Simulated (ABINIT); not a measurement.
# LiH2N (P-42_1m): RPA correlation energy against the basis

Aim: the RPA correlation energy of LiH2N (P-42_1m) as bands and response cutoff rise.

Main program and level: ABINIT 10.8.3; LDA and many-body steps on it, plane waves.

**1. Set-up**

The structure is tetragonal, space group P-42_1m (No. 113). The conventional cell has a = 3.550 Å, b = 3.550 Å, c = 4.748 Å, α = 90.00°, β = 90.00°, γ = 90.00°. Nearest to Li lie 4 N at 2.06 Å. Nearest to H lie 1 N at 1.02 Å. Nearest to N lie 2 H at 1.02 Å and 4 Li at 2.06 Å. Farther neighbours and most contacts between anions are not listed.

The cell and positions are those that the Materials Project relaxed with its own functionals (PBE, PBE+U or r2SCAN), kept fixed.

**2. Empty states on the mesh, 4×4×2 mesh, 196 bands**

This step: ABINIT 10.8.3; DFT, LDA, plane waves, norm-conserving pseudopotentials.

The sums over transitions need many empty states on a uniform mesh; this step solves for them.

Input file run.abi:

```
acell 3*1.0 Angstrom
rprim 
  3.549629640000 0.000000000000 0.000000000000
  0.000000000000 3.549629640000 0.000000000000
  0.000000000000 0.000000000000 4.747717750000
ntypat 3
znucl 3 1 7
natom 8
typat 1 1 2 2 2 2 3 3
xred 
  0.500000000000 0.500000000000 0.000000000000
  0.000000000000 0.000000000000 0.000000000000
  0.155680380000 0.655680380000 0.640877360000
  0.344319620000 0.155680380000 0.359122640000
  0.844319620000 0.344319620000 0.640877360000
  0.655680380000 0.844319620000 0.359122640000
  0.000000000000 0.500000000000 0.780522380000
  0.500000000000 0.000000000000 0.219477620000
pp_dirpath "pseudos"
pseudos "Li.upf, H.upf, N.upf"
ecut 36
ngkpt 4 4 2
nshiftk 1
shiftk 0 0 0
kptopt 1
chksymbreak 0
irdden 1
istwfk *1
nband 196
prtvol 0
optdriver 6
gwr_task "HDIAGO"
paral_kgb 0
occopt 1
indata_prefix "in"
outdata_prefix "out"
tmpdata_prefix "tmp"
```

Launch:

```bash
$ OMP_NUM_THREADS=1 mpirun -n 4 abinit run.abi > log
```

What it wrote:

```text
.Version 10.8.3 of ABINIT. v10.8.2 released Aug 2026.

 Symmetries : space group P-4 2_1 m (#113); Bravais tP (primitive tetrag.)
[... echo of the input left out ...]
== DATASET  1 ==================================================================
-   mpi_nproc: 4, omp_nthreads: 1 (-1 if OMP is not activated)

--- !DatasetInfo
iteration_state: {dtset: 1, }
dimensions: {natom: 8, nkpt: 12, mband: 196, nsppol: 1, nspinor: 1, nspden: 1, mpw: 4184, }
cutoff_energies: {ecut:  36.0, pawecutdg:  -1.0, }
electrons: {nelect:   2.00000000E+01, charge:   0.00000000E+00, occopt:   1.00000000E+00, tsmear:   1.00000000E-02, }

.Using double precision arithmetic; gwpc =  8

- Reading GS density from: in_DEN

--- Pseudopotential description ------------------------------------------------
- Li Generated using ONCVPSP code by D. R. Hamann
-  3.00000   3.00000  180309                  znucl, zion, pspdat
12 -1012 1 -1 1944                            pspcod,pspxc,lmax,lloc,mmax
     nproj     2     2
  pspatm : epsatm=    2.61415252
         --- l  ekb(1:nproj) -->
             0   -4.854561   -1.448487
             1   -2.179236   -0.444438
 pspatm: atomic psp has been read  and splines computed

- H Generated using ONCVPSP code by D. R. Hamann
-  1.00000   1.00000  180309                  znucl, zion, pspdat
12 -1012 1 -1 1180                            pspcod,pspxc,lmax,lloc,mmax
     nproj     2     1
  pspatm : epsatm=    0.35439867
         --- l  ekb(1:nproj) -->
             0   -1.665338   -0.519510
             1   -0.275071
 pspatm: atomic psp has been read  and splines computed

- N Generated using ONCVPSP code by D. R. Hamann
-  7.00000   5.00000  180309                  znucl, zion, pspdat
12 -1012 1 -1 1058                            pspcod,pspxc,lmax,lloc,mmax
     nproj     2     2
  pspatm : epsatm=    5.30777321
         --- l  ekb(1:nproj) -->
             0    7.408032    0.617798
             1   -4.361519   -1.032581
 pspatm: atomic psp has been read  and splines computed

   3.45228922E+02                                ecore*ucvol(ha*bohr**3)
--------------------------------------------------------------------------------

 Total charge density [el/Bohr^3]
)     Maximum=    2.7463E+00  at reduced coord.    0.5000    0.5000    0.0000
)     Minimum=    2.1738E-03  at reduced coord.    0.0000    0.5000    0.2800
   Integrated=    2.0000E+01
- WARNING: Using ScaLAPACK for diagonalization, but ELPA library is highly recommended for both efficiency and memory reasons.
- WARNING: Using ScaLAPACK for diagonalization, but ELPA library is highly recommended for both efficiency and memory reasons.
- WARNING: Using ScaLAPACK for diagonalization, but ELPA library is highly recommended for both efficiency and memory reasons.

 === KS gaps after direct diagonalization ===
 Direct band gap semiconductor
 Fundamental gap:     3.308 (eV)
   VBM:    -0.200 (eV) at k: [ 0.0000E+00,  0.0000E+00,  0.0000E+00]
   CBM:     3.108 (eV) at k: [ 0.0000E+00,  0.0000E+00,  0.0000E+00]
 Direct gap:         3.308 (eV) at k: [ 0.0000E+00,  0.0000E+00,  0.0000E+00]

== END DATASET(S) ==============================================================
================================================================================

 -outvars: echo values of variables after computation  --------
           etotal      0.0000000000E+00
            nband         196
             nkpt          12
          spgroup         113
 [... the other variables as echoed above ...]

 Calculation completed.
```

Wall time 2.4 min (4 MPI ranks of Arm Neoverse V1, shared host); peak memory 4 GiB.

This step gave:

```
gap                                                           : 3.308 eV
k of the valence top                                          : 0, 0, 0
k of the conduction bottom                                    : 0, 0, 0
least direct gap                                              : 3.308 eV
k points computed                                             : 12
lowest point of the top converged band, above the valence top : 110.7059 eV
```

On this mesh the gap is 3.308 eV.

The density comes from a self-consistent run that is not shown.

**3. RPA energy: 4×4×2 mesh, 39 bands, screening to 43.5 eV**

The RPA dielectric matrix is built and inverted for each q.

This step: RPA screening on LDA, plane waves, norm-conserving pseudopotentials.

Changes to run.abi since step 2:

```diff
@@ -26,10 +26,15 @@
 chksymbreak 0
-irdden 1
 istwfk *1
-nband 196
-prtvol 0
-optdriver 6
-gwr_task "HDIAGO"
-paral_kgb 0
 occopt 1
+irdwfk 1
+optdriver 3
+nband 39
+ecuteps 1.6
+inclvkb 2
+awtr 1
+symchi 1
+gwcalctyp 1
+nfreqre 0
+nfreqim 8
+gwrpacorr 1
 indata_prefix "in"
```

What it wrote:

```text
.Version 10.8.3 of ABINIT. v10.8.2 released Aug 2026.

 Symmetries : space group P-4 2_1 m (#113); Bravais tP (primitive tetrag.)
[... echo of the input left out ...]
== DATASET  1 ==================================================================
-   mpi_nproc: 4, omp_nthreads: 1 (-1 if OMP is not activated)

--- !DatasetInfo
iteration_state: {dtset: 1, }
dimensions: {natom: 8, nkpt: 12, mband: 39, nsppol: 1, nspinor: 1, nspden: 1, mpw: 4184, }
cutoff_energies: {ecut:  36.0, pawecutdg:  -1.0, }
electrons: {nelect:   2.00000000E+01, charge:   0.00000000E+00, occopt:   1.00000000E+00, tsmear:   1.00000000E-02, }

 SCREENING: Calculation of the susceptibility and dielectric matrices

 Based on a program developped by R.W. Godby, V. Olevano, G. Onida, and L. Reining.
 Incorporated in ABINIT by V. Olevano, G.-M. Rignanese, and M. Torrent.
.Using double precision arithmetic ; gwpc =  8

[... cell and pseudopotentials left out ...]
--------------------------------------------------------------------------------

 ==== K-mesh for the wavefunctions ====
 Number of points in the irreducible wedge :    12
[... list of points left out ...]
 Together with  8 symmetry operations and time-reversal symmetry
 yields    32 points in the full Brillouin Zone.

 ==== Q-mesh for the screening function ====
 Number of points in the irreducible wedge :    12
[... list of points left out ...]
 Together with  8 symmetry operations and time-reversal symmetry
 yields    32 points in the full Brillouin Zone.

 setmesh: FFT mesh size selected  =    24x   24x   30
          total number of points  =        17280

 vcoul_init : cutoff-mode = AUXILIARY_FUNCTION
 q-points for optical limit:   1
     1)      0.000010    0.000020    0.000030

- screening: taking advantage of time-reversal symmetry
- Maximum band index for partially occupied states nbvw = 10
- Remaining bands to be divided among processors   nbcw = 29
- Number of bands treated by each node ~7

 Number of electrons calculated from density =   20.0000; Expected =   20.0000
 average of density, n =  0.049543
 r_s =    1.6891
 omega_plasma =   21.4707 [eV]

 calculating chi0 at frequencies [eV] :
  1    0.000000E+00    0.000000E+00
  2    0.000000E+00    1.343289E+03
  3    0.000000E+00    2.404413E+02
[...]
8    0.000000E+00    3.079585E+00
  9    0.000000E+00    5.512287E-01

--------------------------------------------------------------------------------
  q-point number  1        q = ( 0.000000, 0.000000, 0.000000) [r.l.u.]
--------------------------------------------------------------------------------
[... chi0 elements left out ...]
  [... further frequencies ...]

 For q-point:  0.000010 0.000020 0.000030
  dielectric constant =   2.8323
  dielectric constant without local fields =   3.0942

  Average fulfillment of the sum rule on Im[epsilon] for q-point    1 :     45.28  [%]
[... wings left out ...]
  q-point number  2        q = ( 0.250000, 0.000000, 0.000000) [r.l.u.]
--------------------------------------------------------------------------------
[... chi0 elements left out ...]
  [... further frequencies ...]

  Average fulfillment of the sum rule on Im[epsilon] for q-point    2 :     60.98  [%]

 [... 10 further q-points ...]
```

Wall time 9.5 s (4 MPI ranks); peak memory 0.61 GiB.

This step gave:

```
ε∞ with local fields, on this mesh, along the program's q direction : 2.832
the same without local fields                                       : 3.094
plasma frequency                                                    : 21.47 eV
plane waves in the screening matrix                                 : 37
RPA correlation energy                                              : -7.484 eV
```

Local fields lower ε∞ by 8 %. On a Γ-centred mesh this coarse the value itself is usually too large, while a short band sum pulls it down.

**4. RPA energy: 4×4×2 mesh, 73 bands, screening to 70.7 eV**

Changes to run.abi since step 3:

```diff
@@ -30,4 +30,4 @@
 optdriver 3
-nband 39
-ecuteps 1.6
+nband 73
+ecuteps 2.6
 inclvkb 2
```

What it wrote:

```text
.Version 10.8.3 of ABINIT. v10.8.2 released Aug 2026.

 Symmetries : space group P-4 2_1 m (#113); Bravais tP (primitive tetrag.)
[... echo of the input left out ...]
== DATASET  1 ==================================================================
-   mpi_nproc: 4, omp_nthreads: 1 (-1 if OMP is not activated)

--- !DatasetInfo
iteration_state: {dtset: 1, }
dimensions: {natom: 8, nkpt: 12, mband: 73, nsppol: 1, nspinor: 1, nspden: 1, mpw: 4184, }
cutoff_energies: {ecut:  36.0, pawecutdg:  -1.0, }
electrons: {nelect:   2.00000000E+01, charge:   0.00000000E+00, occopt:   1.00000000E+00, tsmear:   1.00000000E-02, }

 SCREENING: Calculation of the susceptibility and dielectric matrices

 Based on a program developped by R.W. Godby, V. Olevano, G. Onida, and L. Reining.
 Incorporated in ABINIT by V. Olevano, G.-M. Rignanese, and M. Torrent.
.Using double precision arithmetic ; gwpc =  8

[... cell and pseudopotentials left out ...]
--------------------------------------------------------------------------------

 ==== K-mesh for the wavefunctions ====
 Number of points in the irreducible wedge :    12
[...]
- Number of bands treated by each node ~15

 Number of electrons calculated from density =   20.0000; Expected =   20.0000
 average of density, n =  0.049543
 r_s =    1.6891
 omega_plasma =   21.4707 [eV]

 calculating chi0 at frequencies [eV] :
  1    0.000000E+00    0.000000E+00
  2    0.000000E+00    1.343289E+03
  3    0.000000E+00    2.404413E+02
[...]
8    0.000000E+00    3.079585E+00
  9    0.000000E+00    5.512287E-01

--------------------------------------------------------------------------------
  q-point number  1        q = ( 0.000000, 0.000000, 0.000000) [r.l.u.]
--------------------------------------------------------------------------------
[... chi0 elements left out ...]
  [... further frequencies ...]

 For q-point:  0.000010 0.000020 0.000030
  dielectric constant =   2.8172
  dielectric constant without local fields =   3.1177

  Average fulfillment of the sum rule on Im[epsilon] for q-point    1 :     65.21  [%]
[... wings left out ...]
  q-point number  2        q = ( 0.250000, 0.000000, 0.000000) [r.l.u.]
--------------------------------------------------------------------------------
[... chi0 elements left out ...]
  [... further frequencies ...]

  Average fulfillment of the sum rule on Im[epsilon] for q-point    2 :     75.92  [%]

 [... 10 further q-points ...]
```

It took 17 s on 4 MPI ranks; peak memory 0.76 GiB; 68 s of CPU time.

This step gave:

```
ε∞ with local fields, on this mesh, along the program's q direction : 2.817
the same without local fields                                       : 3.118
plasma frequency                                                    : 21.47 eV
plane waves in the screening matrix                                 : 83
RPA correlation energy                                              : -12.63 eV
```

**5. RPA energy: 4×4×2 mesh, 125 bands, screening to 108.8 eV**

Changes to run.abi since step 4:

```diff
@@ -30,4 +30,4 @@
 optdriver 3
-nband 73
-ecuteps 2.6
+nband 125
+ecuteps 4
 inclvkb 2
```

What it wrote:

```text
.Version 10.8.3 of ABINIT. v10.8.2 released Aug 2026.

 Symmetries : space group P-4 2_1 m (#113); Bravais tP (primitive tetrag.)
[... echo of the input left out ...]
== DATASET  1 ==================================================================
-   mpi_nproc: 4, omp_nthreads: 1 (-1 if OMP is not activated)

--- !DatasetInfo
iteration_state: {dtset: 1, }
dimensions: {natom: 8, nkpt: 12, mband: 125, nsppol: 1, nspinor: 1, nspden: 1, mpw: 4184, }
cutoff_energies: {ecut:  36.0, pawecutdg:  -1.0, }
[...]
[... chi0 elements left out ...]
  [... further frequencies ...]

 For q-point:  0.000010 0.000020 0.000030
  dielectric constant =   2.8019
  dielectric constant without local fields =   3.1228

  Average fulfillment of the sum rule on Im[epsilon] for q-point    1 :     78.14  [%]
[... wings left out ...]
  q-point number  2        q = ( 0.250000, 0.000000, 0.000000) [r.l.u.]
--------------------------------------------------------------------------------
[... chi0 elements left out ...]
  [... further frequencies ...]

  Average fulfillment of the sum rule on Im[epsilon] for q-point    2 :     85.33  [%]

 [... 10 further q-points ...]
```

Elapsed: 56 s, on 4 MPI ranks; peak memory 1.4 GiB.

This step gave:

```
ε∞ with local fields, on this mesh, along the program's q direction : 2.802
the same without local fields                                       : 3.123
plasma frequency                                                    : 21.47 eV
plane waves in the screening matrix                                 : 149
RPA correlation energy                                              : -16.81 eV
```

**6. RPA energy: 4×4×2 mesh, 188 bands, screening to 144.2 eV**

Changes to run.abi since step 5:

```diff
@@ -30,4 +30,4 @@
 optdriver 3
-nband 125
-ecuteps 4
+nband 188
+ecuteps 5.3
 inclvkb 2
```

What it wrote:

```text
.Version 10.8.3 of ABINIT. v10.8.2 released Aug 2026.

 Symmetries : space group P-4 2_1 m (#113); Bravais tP (primitive tetrag.)
[... echo of the input left out ...]
== DATASET  1 ==================================================================
-   mpi_nproc: 4, omp_nthreads: 1 (-1 if OMP is not activated)

--- !DatasetInfo
iteration_state: {dtset: 1, }
dimensions: {natom: 8, nkpt: 12, mband: 188, nsppol: 1, nspinor: 1, nspden: 1, mpw: 4184, }
cutoff_energies: {ecut:  36.0, pawecutdg:  -1.0, }
[...]
[... chi0 elements left out ...]
  [... further frequencies ...]

 For q-point:  0.000010 0.000020 0.000030
  dielectric constant =   2.7898
  dielectric constant without local fields =   3.1243

  Average fulfillment of the sum rule on Im[epsilon] for q-point    1 :     85.75  [%]
[... wings left out ...]
  q-point number  2        q = ( 0.250000, 0.000000, 0.000000) [r.l.u.]
--------------------------------------------------------------------------------
[... chi0 elements left out ...]
  [... further frequencies ...]

  Average fulfillment of the sum rule on Im[epsilon] for q-point    2 :     91.01  [%]

 [... 10 further q-points ...]
```

The job ended after 1.9 min (4 MPI ranks; peak memory 1.8 GiB).

Numbers from this step:

```yaml
eps_infinity_with_local_fields_on_this_mesh_along_the_program_s_q_direction: 2.790
the_same_without_local_fields: 3.124
plasma_frequency: 21.47 eV
plane_waves_in_the_screening_matrix: 229
rpa_correlation_energy: -19.64 eV
```

**7. RPA energy: 4×4×2 mesh, 73 bands, screening to 136.1 eV, 4 frequencies**

Changes to run.abi since step 6:

```diff
@@ -30,4 +30,4 @@
 optdriver 3
-nband 188
-ecuteps 5.3
+nband 73
+ecuteps 5
 inclvkb 2
@@ -37,3 +37,3 @@
 nfreqre 0
-nfreqim 8
+nfreqim 4
 gwrpacorr 1
```

What it wrote:

```text
.Version 10.8.3 of ABINIT. v10.8.2 released Aug 2026.

 Symmetries : space group P-4 2_1 m (#113); Bravais tP (primitive tetrag.)
[... echo of the input left out ...]
== DATASET  1 ==================================================================
-   mpi_nproc: 4, omp_nthreads: 1 (-1 if OMP is not activated)

--- !DatasetInfo
iteration_state: {dtset: 1, }
dimensions: {natom: 8, nkpt: 12, mband: 73, nsppol: 1, nspinor: 1, nspden: 1, mpw: 4184, }
cutoff_energies: {ecut:  36.0, pawecutdg:  -1.0, }
[...]
[... chi0 elements left out ...]
  [... further frequencies ...]

 For q-point:  0.000010 0.000020 0.000030
  dielectric constant =   2.7849
  dielectric constant without local fields =   3.1177

  Average fulfillment of the sum rule on Im[epsilon] for q-point    1 :     62.35  [%]
[... wings left out ...]
  q-point number  2        q = ( 0.250000, 0.000000, 0.000000) [r.l.u.]
--------------------------------------------------------------------------------
[... chi0 elements left out ...]
  [... further frequencies ...]

  Average fulfillment of the sum rule on Im[epsilon] for q-point    2 :     74.55  [%]

 [... 10 further q-points ...]
```

Elapsed: 33 s, on 4 MPI ranks; peak memory 1.1 GiB; 2.2 min of CPU time.

Numbers from this step:

```
ε∞ with local fields, on this mesh, along the program's q direction : 2.785
the same without local fields                                       : 3.118
plasma frequency                                                    : 21.47 eV
plane waves in the screening matrix                                 : 229
RPA correlation energy                                              : -15.02 eV
```

**8. The rungs together**

Times are wall times on 4 MPI ranks of Arm Neoverse V1, shared host, good to a factor of about two.

| bands | cutoff (eV) | plane waves | frequencies | E_c (eV/atom) | time |
| --- | --- | --- | --- | --- | --- |
| 39 | 43.5 | 37 | 8 | -0.936 | 9.5 s |
| 73 | 70.7 | 83 | 8 | -1.579 | 17 s |
| 125 | 108.8 | 149 | 8 | -2.102 | 56 s |
| 188 | 144.2 | 229 | 8 | -2.455 | 1.9 min |
| 73 | 136.1 | 229 | 4 | -1.877 | 33 s |

**9. Results**

```yaml
4x4x2_mesh_39_bands_screening_to_43p5_ev: -0.936 eV/atom
4x4x2_mesh_73_bands_screening_to_70p7_ev: -1.579 eV/atom
4x4x2_mesh_125_bands_screening_to_108p8_ev: -2.102 eV/atom
4x4x2_mesh_188_bands_screening_to_144p2_ev: -2.455 eV/atom
limit_by_the_two_highest_rungs: -3.13 eV/atom
```

Rows off the diagonal of bands and cutoff are checks and stay out of the ladder. The energy is still falling: −0.353 eV/atom over the last rung. A line in cutoff^(−3/2) puts the limit near -3.13 eV/atom, 27 % beyond the top rung; the pair below gives -2.68, so the estimate is rough. The value holds the valence electrons of these pseudopotentials alone, on one mesh; differences between structures converge far faster than the total.

[Paths, hosts, dates, memory and timing lines, banners, echoed tables and standing remarks are left out of the program output.]

[Logs are printed without paths, hosts, clocks, repeated set-up lines and the standing remarks that a program may print on its own settings, such as how far it seeks lower states.]

[Runs of the session that timed out or met a known fault of the program may be left out.]

[Hosts, paths, dates, database ids (printed as entryN), source tags and the programs' standing remarks are cut or masked in the printed files.]

[G0W0 gaps are taken among the corrected bands and points alone; a level outside them can change the order at an edge.]

[Where the unnamed code stands beside ABINIT at settings called matched, ABINIT's density can come from a denser mesh and the files from another edition; pairs whose starting gaps differed by over 0.03 eV were left out, so agreement reads better than it is.]
